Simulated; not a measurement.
# Rb2MnF4: which magnetic order is lowest, part 2 of 2

Aim: find out whether Rb2MnF4 carries moments, and which collinear order costs least.

Plane-wave spin-polarised DFT; first run at LDA with U = 2.4 eV on Mn d; each input names its own settings.

So far, largest site moment (μB): step 2 (run 1 (ferro +)) 4.18; step 3 (run 2 (antiferro q=(0,0,1/2) +−)) 4.15.

In doubt: couplings from runs with rigid moments are approximate, which bears on exchange couplings and what follows from them.

## Step 4: Start 3: antiferro q=(0,1/2,0) +−

Level of this step: LDA with U = 2.4 eV on Mn d; plane-wave spin-polarised DFT, collinear, default PAW files, self-consistent single point.

The density is converged from the given moments; the state reached depends on that start.

The shells start from the occupation matrices of the lowest run so far, in the hope that the orders share one orbital state.

This order needs a doubled cell of 14 atoms.

This run holds the same structure in another cell (b 7.519 → 15.039 Å, c 15.039 → 7.519 Å).

File input.yaml:

```yaml
crystal:
  lattice:
    - [-2.11349215, 2.11349215, 6.89967366]
    - [4.2269843, -4.2269843, 13.79934732]
    - [2.11349215, 2.11349215, -6.89967366]
  atoms:
    - { symbol: Rb, position: [0.35368921, 0.176844605, 0.0] }
    - { symbol: Rb, position: [0.35368921, 0.676844605, 0.0] }
    - { symbol: Rb, position: [0.64631079, 0.323155395, 0.0] }
    - { symbol: Rb, position: [0.64631079, 0.823155395, 0.0] }
    - { symbol: Mn, position: [0.0, 0.0, 0.0], spin: 4.5 }
    - { symbol: Mn, position: [0.0, 0.5, 0.0], spin: -4.5 }
    - { symbol: F, position: [0.15274669, 0.076373345, 0.0] }
    - { symbol: F, position: [0.15274669, 0.576373345, 0.0] }
    - { symbol: F, position: [0.84725331, 0.423626655, 0.0] }
    - { symbol: F, position: [0.84725331, 0.923626655, 0.0] }
    - { symbol: F, position: [0.5, 0.0, 0.5] }
    - { symbol: F, position: [0.5, 0.5, 0.5] }
    - { symbol: F, position: [0.0, 0.25, 0.5] }
    - { symbol: F, position: [0.0, 0.75, 0.5] }
magnetization:
  spin_polarized: true
kpoints:
  mp_grid: { grid: [10, 5, 10] }
hamiltonian:
  xc: lda
  hubbard:
    occupation_matrices:
      a2_more:
        matrix:
          - [0.9946, 0.0, 0.0, 0.0, 0.0]
          - [0.0, 0.998, 0.0, 0.0, 0.0]
          - [0.0, 0.0, 0.998, 0.0, 0.0]
          - [0.0, 0.0, 0.0, 0.9928, 0.0]
          - [0.0, 0.0, 0.0, 0.0, 0.998]
      a2_less:
        matrix:
          - [0.1006, 0.0, 0.0, 0.0, 0.0]
          - [0.0, 0.0358, 0.0, 0.0, 0.0]
          - [0.0, 0.0, 0.0358, 0.0, 0.0]
          - [0.0, 0.0, 0.0, 0.0955, 0.0]
          - [0.0, 0.0, 0.0, 0.0, 0.0334]
    sites:
      - { site: 4, l: d, u_eff: 2.4, starting_ns: [{ spin: up, occupation_matrix: a2_more }, { spin: down, occupation_matrix: a2_less }] }
      - { site: 5, l: d, u_eff: 2.4, starting_ns: [{ spin: up, occupation_matrix: a2_less }, { spin: down, occupation_matrix: a2_more }] }
    projectors: ortho-atomic
scf:
  occupations: { method: fermi_dirac, width: 0.1 }
  lower_state_search: "off"
checkpoint:
  write: ground.run
  compress: false
  write_wavefunctions: false
  write_every: 100000
```

Run with:

```console
$ dft run input.yaml --threads 4 --pin off --max-ram 8192MiB --backend cpu --events-out ev --progress --plain --runs-dir out
```

Numbers of over 12 decimals in the logs are rounded to 6 here.

Log:

```text
[...]
Crystal: 14 atoms, lattice volume = 246.558 Å³
Basis set: ecut = 420 eV, 4785 PW (Γ), FFT grids on a1+a3, a2+2a3, a3
Bands: 80, of which v1, the nominal top of the filled ones, is band 61 counted from 1 (60 counted from 0)
Symmetry: 4 space group operations
[...]
k-points: 141 of 500
[...]
Starting moments: Σ|m| = 9 μB on 2 of 14 sites
[...]
Free energy (F): -26727.928490 eV
[...]
Internal energy: -26727.928489 eV  (E = F + TS)
E sigma→0 (E₀):  -26727.928490 eV
Entropy (-TS):   -0.000001 eV (-0.000 meV/atom)
Fermi energy:    6.866161 eV
[...]
--- Specified on-site occupations, and those of the state reported ---
  electrons in the specified blocks: 10.5650 specified, 10.5562 found
[...]
Occupation matrices written to <dir>
[key lines of the parts left out:]
SCF converged after 17 iterations
Magnetization: 0.0000 μB (61.0000 up, 61.0000 down)
```

Run time: 21 s. Hardware: 4 threads of AMD EPYC 9R45, shared host; peak memory 3.7 GiB.

Site moment by atom:

```tsv
atom	site moment (μB)
Rb1	0.00
Rb2	0.00
Rb3	0.00
Rb4	0.00
Mn5	4.16
Mn6	-4.16
F7	0.04
F8	-0.04
F9	-0.04
F10	0.04
F11	0.06
F12	-0.06
F13	0.00
F14	0.00
```

The run ends antiferromagnetic, with moments up to 4.16 μB, 2.50 meV an atom below the first run in free energy.

## Step 5: Order 4, typed as ferro +

An open shell under U can end in several orbital states, so this order is run again from the occupation matrices of the lowest run so far.

File input.yaml:

```yaml
crystal:
  lattice:
    - [-2.11349215, 2.11349215, 6.89967366]
    - [2.11349215, -2.11349215, 6.89967366]
    - [2.11349215, 2.11349215, -6.89967366]
  atoms:
    - { symbol: Rb, position: [0.35368921, 0.35368921, 0.0] }
    - { symbol: Rb, position: [0.64631079, 0.64631079, 0.0] }
    - { symbol: Mn, position: [0.0, 0.0, 0.0], spin: 4.5 }
    - { symbol: F, position: [0.15274669, 0.15274669, 0.0] }
    - { symbol: F, position: [0.84725331, 0.84725331, 0.0] }
    - { symbol: F, position: [0.5, 0.0, 0.5] }
    - { symbol: F, position: [0.0, 0.5, 0.5] }
magnetization:
  spin_polarized: true
kpoints:
  mp_grid: { grid: [10, 10, 10] }
hamiltonian:
  xc: lda
  hubbard:
    occupation_matrices:
      a2_more:
        matrix:
          - [0.9946, 0.0, 0.0, 0.0, 0.0]
          - [0.0, 0.998, 0.0, 0.0, 0.0]
          - [0.0, 0.0, 0.998, 0.0, 0.0]
          - [0.0, 0.0, 0.0, 0.9928, 0.0]
          - [0.0, 0.0, 0.0, 0.0, 0.998]
      a2_less:
        matrix:
          - [0.1006, 0.0, 0.0, 0.0, 0.0]
          - [0.0, 0.0358, 0.0, 0.0, 0.0]
          - [0.0, 0.0, 0.0358, 0.0, 0.0]
          - [0.0, 0.0, 0.0, 0.0955, 0.0]
          - [0.0, 0.0, 0.0, 0.0, 0.0334]
    sites:
      - { site: 2, l: d, u_eff: 2.4, starting_ns: [{ spin: up, occupation_matrix: a2_more }, { spin: down, occupation_matrix: a2_less }] }
    projectors: ortho-atomic
scf:
  occupations: { method: fermi_dirac, width: 0.1 }
  lower_state_search: "off"
checkpoint:
  write: ground.run
  compress: false
  write_wavefunctions: false
  write_every: 100000
```

Log:

```text
[...]
Crystal: 7 atoms, lattice volume = 123.279 Å³
Basis set: ecut = 420 eV, 2371 PW (Γ), FFT grids on a1+a3, a2+a3, a3
Bands: 40, of which v1, the nominal top of the filled ones, is band 31 counted from 1 (30 counted from 0)
Symmetry: 16 space group operations
[...]
k-points: 102 of 1000
[...]
Starting moments: Σ|m| = 4.5 μB on 1 of 7 sites
[...]
Free energy (F): -13363.946761 eV
[...]
Internal energy: -13363.946760 eV  (E = F + TS)
E sigma→0 (E₀):  -13363.946761 eV
Entropy (-TS):   -0.000001 eV (-0.000 meV/atom)
Fermi energy:    6.923304 eV
[...]
--- Specified on-site occupations, and those of the state reported ---
  electrons in the specified blocks: 5.2825 specified, 5.2725 found
[...]
Occupation matrices written to <dir>
[key lines of the parts left out:]
SCF converged after 17 iterations
Magnetization: 5.0000 μB (33.0000 up, 28.0000 down)
```

Wall time 7.8 s (4 threads); peak memory 1.1 GiB.

The run ends ferromagnetic, with moments up to 4.18 μB.

It ends on the same state as the earlier run of this order.

## Step 6: Energies of the orders

Lowest of the starts tried; no proof of the ground state. Ranking, by row:

```tsv
typed order	final state	order kept	energy over the lowest (meV an atom)	energy (meV a magnetic atom)	largest moment (μB)	net moment (μB a cell)	atoms
antiferro q=(0,0,1/2) +-	antiferromagnetic	yes	0	0	4.154	0	14
antiferro q=(0,1/2,0) +-	antiferromagnetic	yes	2.318	16.23	4.165	0	14
ferro +	ferromagnetic	yes	4.816	33.71	4.177	5	7
```

## Step 7: Check by the couplings

Couplings from a run on the lowest state (rigid moments), the nearest shells, then any above a tenth of the largest J:

```tsv
pair	distance (Å)	mean J (meV)	range within the shell (meV)
Mn–Mn	4.23	-4.98	0
Mn–Mn	5.98	-0.0565	0
Mn–Mn	7.52	-1.6e-4	0
Mn–Mn	8.45	0.0230	0
Mn–Mn	9.45	2.3e-4	0
Mn–Mn	9.61	-7.5e-5	0
```

With E = −Σ J e·e over ordered pairs, summed pair by pair out to 11.31 Å, the orders cost (meV a magnetic atom):

```tsv
typed order	self-consistent	from the couplings
antiferro q=(0,0,1/2) +-	0.0	0.0
antiferro q=(0,1/2,0) +-	16.2	19.4
ferro +	33.7	39.8
```

## Step 8: Outcome

| Property | Result |
| --- | --- |
| lowest state found | antiferromagnetic (typed antiferro q=(0,0,1/2) +−) |
| largest site moment in that state | 4.15 μB |
| net moment a cell in that state | 0 μB |
| next state | antiferromagnetic, 16.2 meV a magnetic atom higher |

In words: Of the runs that finished, the antiferromagnetic state from the start «antiferro q=(0,0,1/2) +−» lies lowest, with moments up to 4.15 μB, 16 meV a magnetic atom below the next, another antiferromagnetic state. The moments on Mn change by no more than 1 % between the orders, so they keep their size. The couplings rank the orders as the self-consistent runs do; the largest miss is 6.09 meV, on an order at 33.7 meV.

**Limits.** Only 3 distinct end states were reached, which is no proof of the ground state: further patterns and wavevectors are not in the ranking. The cell is a computed entry of a database, at its computed volume; whether it is the phase that this substance takes at low temperature was not checked, so the results belong to this structure alone. The program's own search for lower states was off in the run that this rests on.

[Logs and program files are shortened in this print: banners, set-up blocks, solver, clock and traceback lines can be left out without a mark of their own.]

[Logs are printed without paths, hosts, clocks, repeated set-up lines and the standing remarks that a program may print on its own settings, such as how far it seeks lower states.]

[Hosts, paths, dates, database ids (printed as entryN), source tags and the programs' standing remarks are cut or masked in the printed files.]

[Where a cell is said to come from a database of computed structures, the database is the Materials Project.]
